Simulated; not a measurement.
**The substitutional impurity Na_Zn in ZnS (F-43m) at charge +1**

Aim: the structure, spin and electronic states of Na_Zn in ZnS (F-43m) with charge +1. The model is a cell of 54 host atoms with 1 Zn taken out and 1 Na put in.

Method: plane-wave PAW DFT, r2SCAN; relaxation and single points of a defect supercell at fixed charge in a uniform background.

## Step 1: The starting structure

The cell holds 54 atoms: 26 Zn, 27 S and 1 Na. Its edges and angles: a = 11.435 Å, b = 11.435 Å, c = 11.435 Å, α = 60.0°, β = 60.0°, γ = 60.0°. It derives from ZnS (space group F-43m). Nearest the centre at fractional (0.667, 0.333, 0.667): Na47 at 0.00 Å, S22 at 2.33 Å, S40 at 2.33 Å, S24 at 2.33 Å, S28 at 2.33 Å, Zn43 at 3.81 Å, Zn35 at 3.81 Å, Zn11 at 3.81 Å. The cell carries charge +1.

Coordinates:

```xyz
54
Lattice="0.0000 8.0855 8.0855 8.0855 0.0000 8.0855 8.0855 8.0855 0.0000" Properties=species:S:1:pos:R:3 pbc="T T T"
Zn    0.0000    0.0000    0.0000
S     4.0427    4.0427    4.0427
Zn    2.6952    2.6952    0.0000
S     6.7379    6.7379    4.0427
Zn    5.3903    5.3903    0.0000
S     9.4331    9.4331    4.0427
Zn    2.6952    0.0000    2.6952
S     6.7379    4.0427    6.7379
Zn    5.3903    2.6952    2.6952
S     9.4331    6.7379    6.7379
Zn    8.0855    5.3903    2.6952
S    12.1282    9.4331    6.7379
Zn    5.3903    0.0000    5.3903
S     9.4331    4.0427    9.4331
Zn    8.0855    2.6952    5.3903
S    12.1282    6.7379    9.4331
Zn   10.7806    5.3903    5.3903
S    14.8234    9.4331    9.4331
Zn    0.0000    2.6952    2.6952
S     4.0427    6.7379    6.7379
Zn    2.6952    5.3903    2.6952
S     6.7379    9.4331    6.7379
Zn    5.3903    8.0855    2.6952
S     9.4331   12.1282    6.7379
Zn    2.6952    2.6952    5.3903
S     6.7379    6.7379    9.4331
Zn    5.3903    5.3903    5.3903
S     9.4331    9.4331    9.4331
Zn    8.0855    8.0855    5.3903
S    12.1282   12.1282    9.4331
Zn    5.3903    2.6952    8.0855
S     9.4331    6.7379   12.1282
Zn    8.0855    5.3903    8.0855
S    12.1282    9.4331   12.1282
Zn   10.7806    8.0855    8.0855
S    14.8234   12.1282   12.1282
Zn    0.0000    5.3903    5.3903
S     4.0427    9.4331    9.4331
Zn    2.6952    8.0855    5.3903
S     6.7379   12.1282    9.4331
Zn    5.3903   10.7806    5.3903
S     9.4331   14.8234    9.4331
Zn    2.6952    5.3903    8.0855
S     6.7379    9.4331   12.1282
Zn    5.3903    8.0855    8.0855
S     9.4331   12.1282   12.1282
Na    8.0855   10.7806    8.0855
S    12.1282   14.8234   12.1282
Zn    5.3903    5.3903   10.7806
S     9.4331    9.4331   14.8234
Zn    8.0855    8.0855   10.7806
S    12.1282   12.1282   14.8234
Zn   10.7806   10.7806   10.7806
S    14.8234   14.8234   14.8234
```

Known beforehand: the electronic dielectric constant, 6.09, and the static one, 9.21, computed on the host (DFPT, PBEsol, on the r2SCAN cell), and a cell off the functional's own equilibrium shifts the ionic part.

The cell's shortest repeat is 11.4 Å.

The total moment is held at 2 μB.

## Step 2: Relaxing the atoms, r2SCAN

Random displacements of about 0.05 Å break the site symmetry at the start, so that the relaxation can reach a distorted minimum if there is one. Forces are taken at one point at (¼, ¼, ¼). The cell holds 1 electron fewer than the neutral one, with a uniform background that keeps it neutral on the whole. The moment is locked at 2 μB to get this spin state; other moments, where tried, are runs of their own.

qp1_M2.relax/input.yaml

```yaml
crystal:
  lattice:
    - [0.0, 2.69516123, 2.69516123]
    - [2.69516123, 0.0, 2.69516123]
    - [2.69516123, 2.69516123, 0.0]
  atoms:
    - { symbol: Zn, position: [0.0, 0.0, 0.0] }
    - { symbol: S, position: [0.75, 0.75, 0.75] }
  supercell: [3, 3, 3]
  defects: [{ substitution: { at: 46, symbol: Na } }]
total_charge: 1
basis:
  ecutwfc: 500
  xc_grid: 2
hamiltonian:
  xc: r2scan
  pseudopotentials: { kind: paw, paw: { folder: soft_1 } }
kpoints:
  mp_grid: { grid: [1, 1, 1], shift: [0.25, 0.25, 0.25] }
magnetization:
  spin_polarized: true
  initial_magnetization: 2
  spin_locking: { lock_magnetization: hard }
scf:
  occupations: { method: fixed }
  max_iter: 60
output:
  forces: true
  charged_corrections: { epsilon: 6.09, static_epsilon: 9.21 }
relax:
  f_tol: 0.02
  max_steps: 80
  random_displacement: { amplitude: 0.05, seed: 6582 }
checkpoint:
  write: "../qp1_M2.relax.run"
  compress: false
  write_wavefunctions: true
  write_every: 100000
```

Started as:

```console
dft run input.yaml --threads 4 --pin off --max-ram 15073MiB --backend cpu --events-out ev --progress --plain --runs-dir out
```

Numbers of over 12 decimals in the logs are rounded to 6 here.

The log of the run:

```text
[... repeated set-up lines and file paths are left out, and long positions are rounded to six places ...]
Warning: This run holds its total moment fixed (magnetization.spin_locking.lock_magnetization: hard) and mixes its density by anderson or broyden (scf.mixing.algorithm, typed or taken by auto). [...]
Engine: dft, aarch64-unknown-linux-gnu
Pseudopotentials: kind: paw
Pseudopotential: Zn, paw, valence charge 12, recommended cutoff 500 eV (meta_gga), soft_1/Zn.paw
Pseudopotential: S, paw, valence charge 6, recommended cutoff 500 eV (meta_gga), soft_1/S.paw
Pseudopotential: Na, paw, valence charge 9, recommended cutoff 500 eV (meta_gga), soft_1/Na.paw
Functional definition: r2SCAN
  parameter k0 = 0.174
  parameter k1 = 0.065
  parameter a1 = 4.9479
  exchange = r2scan_x(k0 = k0, k1 = k1, a1 = a1)
  correlation = r2scan_c
Crystal: 54 atoms, lattice volume = 1057.178 Å³
Basis set: ecut = 500 eV, 26813 PW (Γ), exchange–correlation on 180×180×180 points (8 copies of the dense FFT grid, shifted against one another)
Bands: 296, of which v1, the nominal top of the filled ones, is band 241 counted from 1 (240 counted from 0)
Symmetry: 1 space group operations
k-points: 1
Non-local potential: Zn, projectors of the file, l = 0: 2, l = 1: 2, l = 2: 3, l = 3: 1
Non-local potential: S, projectors of the file, l = 0: 2, l = 1: 2, l = 2: 1
Non-local potential: Na, projectors of the file, l = 0: 3, l = 1: 2, l = 2: 1
PAW form: soft (Blöchl's): semilocal exchange-correlation on the pseudo side does not see the compensation charge
PAW frozen core: Zn, regenerated for the run's functional (the file was generated under x = pbe(κ = 0.804, μ = 0.219515), c = pbe(β = 0.066725))
PAW frozen core: S, regenerated for the run's functional (the file was generated under x = pbe(κ = 0.804, μ = 0.219515), c = pbe(β = 0.066725))
PAW frozen core: Na, regenerated for the run's functional (the file was generated under x = pbe(κ = 0.804, μ = 0.219515), c = pbe(β = 0.066725))
PAW one-centre angular grid: Zn, 590 points (default); XC on 160 Gauss nodes
PAW one-centre angular grid: S, 302 points (default); XC on 160 Gauss nodes
PAW one-centre angular grid: Na, 302 points (default); XC on 317 of its mesh's 2451 points in the sphere
Initial density: superposition of atomic densities (chi_scale 0.1, normalization cell, long waves kept (reshape's long-wave potential 0.06 eV rms))
Starting moments: Σ|m| = 2 μB on 54 of 54 sites
Initial wavefunctions: pseudopotential atomic-orbital guess
Functional: x = r2scan, c = r2scan; τ floored in thin density (d = 2e-4 eV/Å³)
SCF iter   1: F=—  HF=-112470.977474 eV  |F-HF|=—  |Δ(HF+E_count)|=         —  Δρ=3.22e-2 (↑2.94e-2 ↓3.22e-2)  dr2=2.57e1  dr2_τ=1.04e-1  dr2_m=5.29e-2  M=2.000 μB ∫|m|=2.035 μB  β_m=1.20  ethr=3.10e-3  ⟨swp⟩=5.0  Hψ=2644  notcnv=0  defer=92
preconditioner: auto → Resta (q_TF=auto, 2.394 Å⁻¹)  ε∞=5.3  [insulator: Δε(μ)=0.384 eV  Ē_g=11.972 eV  n_scr=258 (ndim 8)  ℏωp=24.9 eV  f_vac=0.000  ε∞_Penn≈5.3]
spin=Collinear: Resta preconditioning applied to the charge; magnetization (m = ρ↑ − ρ↓) channel mixes plain (no charge-response kernel on spin).
SCF iter   2: F=—  HF=-112467.362487 eV  |F-HF|=—  |Δ(HF+E_count)|=    3.61e0  Δρ=1.74e-2 (↑1.74e-2 ↓1.66e-2)  dr2=9.87e0  dr2_τ=1.77e-2  dr2_m=4.34e-3  M=2.000 μB ∫|m|=2.243 μB  β_m=1.20  ethr=3.10e-3  ⟨swp⟩=2.0  Hψ=978  notcnv=0  defer=103  κ⁻¹=1.0e0(r=1)
SCF iter   3: F=—  HF=-112466.464373 eV  |F-HF|=—  |Δ(HF+E_count)|=   8.98e-1  Δρ=6.08e-3 (↑5.82e-3 ↓6.08e-3)  dr2=1.60e0  dr2_τ=4.55e-3  dr2_m=1.19e-2  M=2.000 μB ∫|m|=2.334 μB  β_m=1.20  ethr=2.05e-3  ⟨swp⟩=2.5  Hψ=983  notcnv=0  defer=106  κ⁻¹=4.4e-2(r=2)
SCF iter   4: F=—  HF=-112466.344611 eV  |F-HF|=—  |Δ(HF+E_count)|=   1.20e-1  Δρ=3.40e-3 (↑3.25e-3 ↓3.40e-3)  dr2=5.35e-1  dr2_τ=1.22e-3  dr2_m=2.75e-3  M=2.000 μB ∫|m|=2.281 μB  β_m=1.20  ethr=3.33e-4  ⟨swp⟩=2.5  Hψ=1139  notcnv=0  defer=106  κ⁻¹=1.5e-2(r=3)
SCF iter   5: F=—  HF=-112466.386560 eV  |F-HF|=—  |Δ(HF+E_count)|=   4.19e-2  Δρ=2.04e-3 (↑2.04e-3 ↓1.63e-3)  dr2=1.21e-1  dr2_τ=7.37e-4  dr2_m=3.99e-3  M=2.000 μB ∫|m|=2.275 μB  β_m=1.20  ethr=1.11e-4  ⟨swp⟩=2.5  Hψ=938  notcnv=0  defer=106  κ⁻¹=1.0e-2(r=4)
SCF iter   6: F=—  HF=-112466.421350 eV  |F-HF|=—  |Δ(HF+E_count)|=   3.48e-2  Δρ=1.40e-3 (↑1.08e-3 ↓1.40e-3)  dr2=7.07e-2  dr2_τ=3.89e-4  dr2_m=1.50e-3  M=2.000 μB ∫|m|=2.266 μB  β_m=1.20  ethr=2.51e-5  ⟨swp⟩=2.5  Hψ=982  notcnv=0  defer=106  κ⁻¹=7.4e-4(r=5)
SCF iter   7: F=—  HF=-112466.420065 eV  |F-HF|=—  |Δ(HF+E_count)|=   1.28e-3  Δρ=7.94e-4 (↑7.60e-4 ↓7.94e-4)  dr2=1.67e-2  dr2_τ=1.34e-4  dr2_m=3.53e-4  M=2.000 μB ∫|m|=2.263 μB  β_m=1.20  ethr=1.47e-5  ⟨swp⟩=2.5  Hψ=927  notcnv=0  defer=106  κ⁻¹=4.3e-4(r=6)
SCF iter   8: F=—  HF=-112466.417149 eV  |F-HF|=—  |Δ(HF+E_count)|=   2.92e-3  Δρ=4.06e-4 (↑3.27e-4 ↓4.06e-4)  dr2=5.17e-3  dr2_τ=3.37e-5  dr2_m=1.06e-4  M=2.000 μB ∫|m|=2.269 μB  β_m=1.20  ethr=3.47e-6  ⟨swp⟩=2.0  Hψ=981  notcnv=0  defer=106  κ⁻¹=1.6e-4(r=7)
SCF iter   9: F=—  HF=-112466.417789 eV  |F-HF|=—  |Δ(HF+E_count)|=   6.40e-4  Δρ=1.89e-4 (↑1.89e-4 ↓1.85e-4)  dr2=1.08e-3  dr2_τ=7.48e-6  dr2_m=3.83e-6  M=2.000 μB ∫|m|=2.269 μB  β_m=1.20  ethr=1.07e-6  ⟨swp⟩=2.0  Hψ=810  notcnv=0  defer=105  κ⁻¹=4.8e-5(r=8)
SCF iter  10: F=—  HF=-112466.418770 eV  |F-HF|=—  |Δ(HF+E_count)|=   9.82e-4  Δρ=1.06e-4 (↑9.91e-5 ↓1.06e-4)  dr2=2.88e-4  dr2_τ=1.39e-6  dr2_m=2.17e-6  M=2.000 μB ∫|m|=2.271 μB  β_m=1.20  ethr=2.25e-7  ⟨swp⟩=2.0  Hψ=977  notcnv=0  defer=106  κ⁻¹=7.4e-6(r=8)
SCF iter  11: F=—  HF=-112466.418985 eV  |F-HF|=—  |Δ(HF+E_count)|=   2.15e-4  Δρ=7.90e-5 (↑7.64e-5 ↓7.90e-5)  dr2=1.55e-4  dr2_τ=5.05e-7  dr2_m=1.11e-6  M=2.000 μB ∫|m|=2.270 μB  β_m=1.20  ethr=5.97e-8  ⟨swp⟩=2.0  Hψ=945  notcnv=0  defer=106  κ⁻¹=5.6e-5(r=8)
SCF iter  12: F=—  HF=-112466.418999 eV  |F-HF|=—  |Δ(HF+E_count)|=   1.36e-5  Δρ=3.13e-5 (↑2.88e-5 ↓3.13e-5)  dr2=3.12e-5  dr2_τ=1.20e-7  dr2_m=4.62e-7  M=2.000 μB ∫|m|=2.270 μB  β_m=1.20  ethr=3.21e-8  ⟨swp⟩=2.0  Hψ=971  notcnv=0  defer=106  κ⁻¹=1.5e-5(r=8)
SCF iter  13: F=—  HF=-112466.418974 eV  |F-HF|=—  |Δ(HF+E_count)|=   2.44e-5  Δρ=1.32e-5 (↑1.26e-5 ↓1.32e-5)  dr2=5.76e-6  dr2_τ=2.55e-8  dr2_m=1.24e-7  M=2.000 μB ∫|m|=2.270 μB  β_m=1.20  ethr=2.07e-9  ⟨swp⟩=4.0  Hψ=1978  notcnv=0  κ⁻¹=2.0e-5(r=8)
SCF iter  14: F=-112466.418980 eV  HF=-112466.418977 eV  |F-HF|=3.33e-6  |Δ(HF+E_count)|=   2.16e-6  Δρ=8.39e-6 (↑8.39e-6 ↓8.37e-6)  dr2=1.35e-6  dr2_τ=1.08e-8  dr2_m=3.29e-8  M=2.000 μB ∫|m|=2.270 μB  ethr=1.20e-9  ⟨swp⟩=3.0  Hψ=1564  notcnv=0
SCF 1 converged in 14 iterations: F = -112466.418980 eV  dr2 = 1.35e-6
[...]
SCF iter   6: F=—  HF=-112467.700350 eV  |F-HF|=—  |Δ(HF+E_count)|=   7.17e-5  Δρ=2.50e-5 (↑2.05e-5 ↓2.50e-5)  dr2=3.17e-5  dr2_τ=1.67e-7  dr2_m=9.42e-7  M=2.000 μB ∫|m|=2.279 μB  β_m=1.20  ethr=4.50e-8  ⟨swp⟩=2.0  Hψ=923  notcnv=0  defer=97  κ⁻¹=6.2e-4(r=5)
SCF iter   7: F=—  HF=-112467.701006 eV  |F-HF|=—  |Δ(HF+E_count)|=   6.56e-4  Δρ=1.48e-5 (↑1.48e-5 ↓1.37e-5)  dr2=1.40e-5  dr2_τ=3.62e-8  dr2_m=1.21e-7  M=2.000 μB ∫|m|=2.279 μB  β_m=1.20  ethr=6.59e-9  ⟨swp⟩=2.0  Hψ=731  notcnv=0  defer=97  κ⁻¹=4.1e-4(r=6)
SCF iter   8: F=—  HF=-112467.701006 eV  |F-HF|=—  |Δ(HF+E_count)|=   5.82e-9  Δρ=5.96e-6 (↑5.88e-6 ↓5.96e-6)  dr2=1.96e-6  dr2_τ=9.09e-9  dr2_m=3.21e-8  M=2.000 μB ∫|m|=2.278 μB  β_m=1.20  ethr=2.89e-9  ⟨swp⟩=2.0  Hψ=949  notcnv=0  defer=97  κ⁻¹=7.0e-5(r=7)
SCF iter   9: F=—  HF=-112467.701007 eV  |F-HF|=—  |Δ(HF+E_count)|=   8.45e-8  Δρ=3.20e-6 (↑3.20e-6 ↓3.07e-6)  dr2=5.40e-7  dr2_τ=2.07e-9  dr2_m=3.27e-9  M=2.000 μB ∫|m|=2.279 μB  β_m=1.20  ethr=4.07e-10  ⟨swp⟩=2.0  Hψ=922  notcnv=0  defer=97  κ⁻¹=3.7e-5(r=8)
SCF iter  10: F=—  HF=-112467.701007 eV  |F-HF|=—  |Δ(HF+E_count)|=   1.27e-7  Δρ=1.76e-6 (↑1.70e-6 ↓1.76e-6)  dr2=1.36e-7  dr2_τ=8.49e-10  dr2_m=3.75e-9  M=2.000 μB ∫|m|=2.279 μB  β_m=1.20  ethr=1.12e-10  ⟨swp⟩=2.0  Hψ=976  notcnv=0  defer=97  κ⁻¹=1.8e-5(r=8)
SCF iter  11: F=-112467.701007 eV  HF=-112467.701007 eV  |F-HF|=5.24e-9  |Δ(HF+E_count)|=   3.08e-8  Δρ=1.31e-6 (↑1.23e-6 ↓1.31e-6)  dr2=8.77e-8  dr2_τ=2.93e-10  dr2_m=3.30e-10  M=2.000 μB ∫|m|=2.279 μB  ethr=2.07e-11  ⟨swp⟩=4.0  Hψ=1607  notcnv=0
SCF 4 converged in 11 iterations: F = -112467.701007 eV  dr2 = 8.77e-8
relax step   4: F+E_penalty+E_count = -112467.70100667 eV  Δ(F+E_penalty+E_count) = -5.758e-3 eV  max|allowed force component| = 1.869e-2 eV/Å  Δτ_max = 0.0205 Å  (11 SCF iters, accepted)
NSCF: frozen V_eff on 1 k-points
the band table was solved once a step of the walk had ended and its energy, with any forces and stress, was formed, with the checks that follow a solve (2648 applications of the Hamiltonian). They found nothing against the state; [...]
iter 1 solved again at ethr=1.82e-11 eV; its pass at ethr=3.10e-3 eV (dr2=8.77e-8 eV) is discarded
SCF iter   1: F=—  HF=-112467.701007 eV  |F-HF|=—  |Δ(HF+E_count)|=         —  Δρ=1.31e-6 (↑1.23e-6 ↓1.31e-6)  dr2=8.76e-8  dr2_τ=2.94e-10  dr2_m=3.34e-10  M=2.000 μB ∫|m|=2.279 μB  β_m=1.20  ethr=1.82e-11  ⟨swp⟩=1.0  Hψ=1648  notcnv=0
SCF iter   2: F=-112467.701007 eV  HF=-112467.701007 eV  |F-HF|=7.12e-9  |Δ(HF+E_count)|=   1.18e-8  Δρ=9.76e-7 (↑9.76e-7 ↓9.61e-7)  dr2=5.15e-8  dr2_τ=1.74e-10  dr2_m=2.78e-11  M=2.000 μB ∫|m|=2.279 μB  ethr=1.82e-11  ⟨swp⟩=3.0  Hψ=1510  notcnv=0
SCF 5 converged in 2 iterations: F = -112467.701007 eV  dr2 = 5.15e-8
NSCF: frozen V_eff on 1 k-points
the band table was solved once a step of the walk had ended and its energy, with any forces and stress, was formed, with the checks that follow a solve (1802 applications of the Hamiltonian). They found nothing against the state; [...]
SCF converged after 2 iterations
Stability not checked: this state was not tested for a lower state beside it, because the mixer in use, unlike msr1, does not test its closes by its own steps (another_mixer; see scf.mixing.algorithm and scf.lower_state_search)
Magnetization: 2.0000 μB (242.0000 up, 240.0000 down)
Absolute magnetization: 2.2901 μB (∫|ρ↑−ρ↓|, with the PAW one-centre terms)
Spin contamination: 0.0027 ħ² per cell (⟨S²⟩ above its minimum at these occupations)
Per-site moments (μB) at R_I (Å): [(0.00430751, 0.960445), (0.077547, 0.959560), (0.00421198, 0.960805), [... 51 left out ...]
Free energy (F): -112467.701007 eV
Harris-Foulkes:  -112467.701007 eV  (|F-HF|=7.12e-9)
Internal energy: -112467.701007 eV  (E = F + TS)
E sigma→0 (E₀):  -112467.701007 eV
Fermi energy:    5.424241 (↑ 5.424241, ↓ 5.225280) eV
--- Per-component energies (eV) ---
  E_band       = -282.650650
  E_kinetic    = 6766.406224
  E_local      = -60823.665673  (includes V_loc(G=0)·N_el)
  E_nonlocal   = 22682.980802
  E_hartree    = 23204.625624
  E_xc         = -4115.277586
  E_vxc        = -3785.057739  (∫ρ·V_xc dr)
  E_paw        = -66775.749477  (= ΣΔE_a)
  E_vpaw       = -11718.310162  (= ΣTr[D̂ρ^β])
  E_aug_tail   = 0.001751  (compensation charges beyond the density's cutoff)
  E_vtau       = 185.742159  (kinetic-family band-sum trace: ∫τ·v_τ [+ j·A + Jᵃ·Aᵃ] dr)
  E_ewald      = -33399.284663
  E_core_change = -7.738007  (= ΣΔE_core)
  E_smearing   = -0.000000  (= −TS)
  E_closure    = 0.000000  (closes the sum)
  E_deformation_potential = 11.909947  (in the stress; not in F)
  Σ components = -112467.701007   (vs F -112467.701007, Δ=0.00e0)
--- Forces (eV/Å), atoms counted from 1 ---
  atom   1  Zn    -0.00424483    -0.00007156    -0.00083284
  atom   2  S      0.00427582    -0.00733346     0.00240261
  [... 8 atoms left out ...]
  atom  11  Zn     0.00781602     0.00969832     0.00503540
  [... 10 atoms left out ...]
  atom  22  S      0.01576376     0.01537295     0.01866207
  [... 1 atom left out ...]
  atom  24  S     -0.00168832    -0.00481940     0.00081751
  atom  25  Zn    -0.00607773    -0.01232217     0.00285235
  [... 2 atoms left out ...]
  atom  28  S      0.00015260    -0.00153734    -0.00469413
  [... 6 atoms left out ...]
  atom  35  Zn    -0.00858080     0.00101141    -0.00897674
  [... 4 atoms left out ...]
  atom  40  S      0.00077004    -0.00070775    -0.00010114
  [... 2 atoms left out ...]
  atom  43  Zn     0.00419365     0.00258553     0.00735302
  [... 3 atoms left out ...]
  atom  47  Na     0.00661729     0.00037579    -0.00405318
  [... 5 atoms left out ...]
  atom  53  Zn     0.00669761     0.01309850     0.00626295
  [... 1 atom left out ...]
  max |Σ_I F_I| component: 3.91e-3 eV/Å
--- Charged-cell corrections in eV (Makov–Payne, q = +1.000 e, ε = 9.210) ---
  F (periodic)     = -112467.701007  (uncorrected; the corrections below are reported, never added to it)
  E_corr1          = +0.221642  (monopole, q²α_M/2εL)
  F Makov-Payne    = -112467.479364  (F + E_corr1; no measured alignment; for a localised charge, not one spread in a band: unchecked)
  no potential alignment in this run, which stands beside a crystal: run the host's input off dft write-host-input, and read the two finished runs by dft place-levels (neither reads a slab, a wire or a sheet, whose cell leaves a vacuum)
--- Band table (eV) ---
  k-point 0 ↑: bands = ["-46.6599", "-17.1146", "-17.1145", "-17.1041", [... 288 left out ...] "12.8303", "12.8309", "12.9283", "12.9544"]
  k-point 0 ↓: bands = ["-46.6559", "-17.1076", "-17.1073", "-17.1016", [... 288 left out ...] "12.8507", "12.8513", "12.9554", "12.9796"]
--- Relaxed structure (4 steps of the walk, 4 accepted, 0 SCFs on fresh bases) ---
  F+E_penalty+E_count = -112467.70100667 eV   max|allowed force component| = 1.869e-2 eV/Å
  atoms:
    - { symbol: Zn, position: [-0.000252, -0.000474, -0.001011] }
    - { symbol: S, position: [0.251081, 0.248960, 0.250016] }
    [... 8 atoms left out ...]
    - { symbol: Zn, position: [0.003315, 0.332146, 0.665416] }
    [... 10 atoms left out ...]
    - { symbol: S, position: [0.578160, 0.243969, 0.577497] }
    [... 1 atom left out ...]
    - { symbol: S, position: [0.574439, 0.240296, 0.943485] }
    - { symbol: Zn, position: [0.330864, 0.332247, 0.000889] }
    [... 2 atoms left out ...]
    - { symbol: S, position: [0.574304, 0.610269, 0.573688] }
    [... 6 atoms left out ...]
    - { symbol: Zn, position: [0.330726, 0.667405, 0.665905] }
    [... 4 atoms left out ...]
    - { symbol: S, position: [0.945061, 0.240033, 0.573339] }
    [... 2 atoms left out ...]
    - { symbol: Zn, position: [0.666323, 0.332082, 0.002360] }
    [... 3 atoms left out ...]
    - { symbol: Na, position: [0.669997, 0.334984, 0.668058] }
    [... 5 atoms left out ...]
    - { symbol: Zn, position: [0.666136, 0.669177, 0.665424] }
    [... 1 atom left out ...]
```

Wall time 5.5 min (4 threads of Arm Neoverse V1, shared host); peak memory 4.9 GiB; 22 min of CPU time.

Step by step:

```tsv
step	energy less that of the first step (eV)	largest force component (eV/Å)
1	0.0000	1.6615
2	-0.9657	0.7930
3	-1.2763	0.0711
4	-1.2820	0.0187
```

The atoms that moved most (Å, from the sites as typed, ahead of the random displacement, the mean shift of all atoms taken out):

```tsv
atom	dx	dy	dz	length
S40	-0.153	0.150	0.150	0.262
S28	0.148	-0.150	0.146	0.257
S24	0.147	0.146	-0.149	0.255
S22	-0.088	-0.088	-0.089	0.153
Na47	0.033	0.039	0.042	0.066
Zn9	-0.027	-0.012	0.010	0.031
Zn35	0.008	-0.026	-0.014	0.031
Zn25	0.007	-0.012	-0.027	0.031
```

The largest force component ends at 0.0187 eV/Å, within the tolerance of 0.02 eV/Å. The energy fell by 1.28 eV, counted from the randomly displaced start.

Neighbours of Na47 at the end:

```tsv
atom	distance (Å)
S22	2.553
S40	2.569
S28	2.571
S24	2.572
Zn11	3.780
Zn53	3.785
Zn43	3.785
Zn9	3.832
Zn5	3.833
Zn51	3.834
Zn37	3.837
Zn35	3.841
Zn25	3.843
Zn45	3.863
Zn41	3.867
Zn29	3.872
```

(Part 1 of 2 ends here.)

[Logs are printed without paths, hosts, clocks, repeated set-up lines and the standing remarks that a program may print on its own settings, such as how far it seeks lower states.]

[Hosts, paths, dates, database ids (printed as entryN), source tags and the programs' standing remarks are cut or masked in the printed files.]

[A defect's name tells the site on which it was built; relaxed atoms can leave that site.]

[For some hosts the program warned that the k-mesh of the response run may be too coarse for force constants and the static dielectric constant; such warnings are not shown here.]
